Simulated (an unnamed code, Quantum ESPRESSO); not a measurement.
# MoSi2 (001), C11b: a film clamped to its substrate

A thin film takes the in-plane lattice of its substrate and is free along the normal. How do the free axis and the stress follow the misfit? The strained cell has c along the film normal; unstrained it is a = 3.1903 Å, b = 3.1903 Å, c = 7.8210 Å, α = 90.00°, β = 90.00°, γ = 90.00°, with 6 atoms.

Calculated with the unnamed code, PBEsol, PAW files of the set soft_1, cutoff 600 eV, Fermi–Dirac smearing 0.05 eV, k-mesh 14×14×6, no spin polarisation, no spin-orbit coupling.

Relaxed positions at 0 %:

```
atom       x       y       z
  Mo  0.0000  0.0000  0.0000
  Mo  0.5000  0.5000  0.5000
  Si  0.0000  0.0000  0.3351
  Si  0.0000  0.0000  0.6649
  Si  0.5000  0.5000  0.8351
  Si  0.5000  0.5000  0.1649
```

```csv
ε∥ (%),a (Å),c (Å),ε⊥ (%),"σ (GPa, tension positive)"
−3,3.0946,7.9220,1.292,−16.80
−2,3.1265,7.8848,0.816,−10.82
−1,3.1584,7.8512,0.387,−5.21
0,3.1903,7.8207,−0.004,−0.01
2,3.2541,7.7678,−0.680,9.22
3,3.2860,7.7447,−0.976,13.26
```

**Question.** A film of this kind shows the reflection with d = c/6 at 2θ = 72.748° (Cu Kα1, λ = 1.5406 Å). What are its in-plane strain and stress?

Least squares with y = y0 + y1 ε + y2 ε² (ε in %) gives ε⊥ = −0.005 + (−0.3767) ε + (0.0182) ε² and σ = −0.01 + (5.010) ε + (−0.196) ε² GPa. The linear terms put the ratio of free to applied strain at −0.377 and the biaxial modulus at 501 GPa.

Bragg's law gives c = 6λ/(2 sin θ) = 7.7932 Å, so ε⊥ = −0.355 %. Solving the quadratic for the root near zero gives ε∥ = 0.97 % and σ = 4.68 GPa. The run was made at +1 % and its stress is 4.80 GPa.

With c as the unique axis, zero normal stress gives ε⊥/ε∥ = −2C13/C33 for relaxed atoms, so 2C13/C33 is about 0.38.

The negative ε² term means that the crystal stiffens in compression and softens in tension.

The same fit over all rows at other levels or in other programs gives the strain ratio = −0.375 with PBEsol (Quantum ESPRESSO, GBRV) and −0.372 with PBEsol (Quantum ESPRESSO, PseudoDojo).

Wall times in the study that this comes from, which may hold more runs than are used here (cell relaxation, PBEsol, Si2Mo), on shared hosts:

| program | atoms | k-mesh | cutoff | hardware | runs | wall time |
| --- | --- | --- | --- | --- | --- | --- |
| unnamed code | 3 | 19×19×19 | 600 eV | 4 threads of Arm Neoverse V2 | 1 | 35 s |
| unnamed code | 6 | 14×14×6 | 600 eV | 4 threads of Arm Neoverse V2 | 7 | 15 to 28 s each |

[Logs are printed without paths, hosts, clocks, repeated set-up lines and the standing remarks that a program may print on its own settings, such as how far it seeks lower states.]

[This study's Quantum ESPRESSO runs used version 7.5.]
